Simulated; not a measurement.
Consider Ba2PF (model structure), space group R-3m.

It takes space group R-3m (No. 166, trigonal). The conventional cell has a = 4.510 Å, b = 4.510 Å, c = 20.395 Å, α = 90.00°, β = 90.00°, γ = 120.00°. Ba has 3 F at 3.09 Å and 3 P at 3.13 Å nearest. Nearest to P lie 6 Ba at 3.13 Å. Nearest to F lie 6 Ba at 3.09 Å. All N replaced by P in the R-3m structure of Ba2NF. Farther neighbours and most contacts between anions are not listed.

```
Ba P F
1.0
     2.25496    1.30190    6.79845
    -2.25496    1.30190    6.79845
     0.00000   -2.60380    6.79845
Ba P F
2 1 1
Direct
  0.25188 0.25188 0.25188
  0.74812 0.74812 0.74812
  0.50000 0.50000 0.50000
  0.00000 0.00000 0.00000
```

Level of theory: DFT, PBE, plane-wave PAW, default files, scalar-relativistic, static field response by perturbation theory with local fields. Run with cutoff 420 eV, 6×6×6 k-mesh, fixed occupations, dielectric , k spacing 0.3 Å⁻¹, paw, geometry relaxed.

Question: Predict the ε∞ with local fields.

With one main axis (trigonal system), two principal values must be equal and the third, along that axis, is free. The principal values of the ε∞ with local fields are 5.25, 6.41 and 6.41.

ε∞ with local fields:

```
6.41 0.00 0.00
0.00 6.41 0.00
0.00 0.00 5.25
```

Measured cost: 96 s on 2 threads of Intel Xeon Platinum 8488C (Sapphire Rapids), shared host (dielectric response, PBE, Ba2PF, 4 atoms, k-mesh 6×6×6, cutoff 420 eV).

[Logs are printed without paths, hosts, clocks, repeated set-up lines and the standing remarks that a program may print on its own settings, such as how far it seeks lower states.]

[Hosts, paths, dates, database ids (printed as entryN), source tags and the programs' standing remarks are cut or masked in the printed files.]
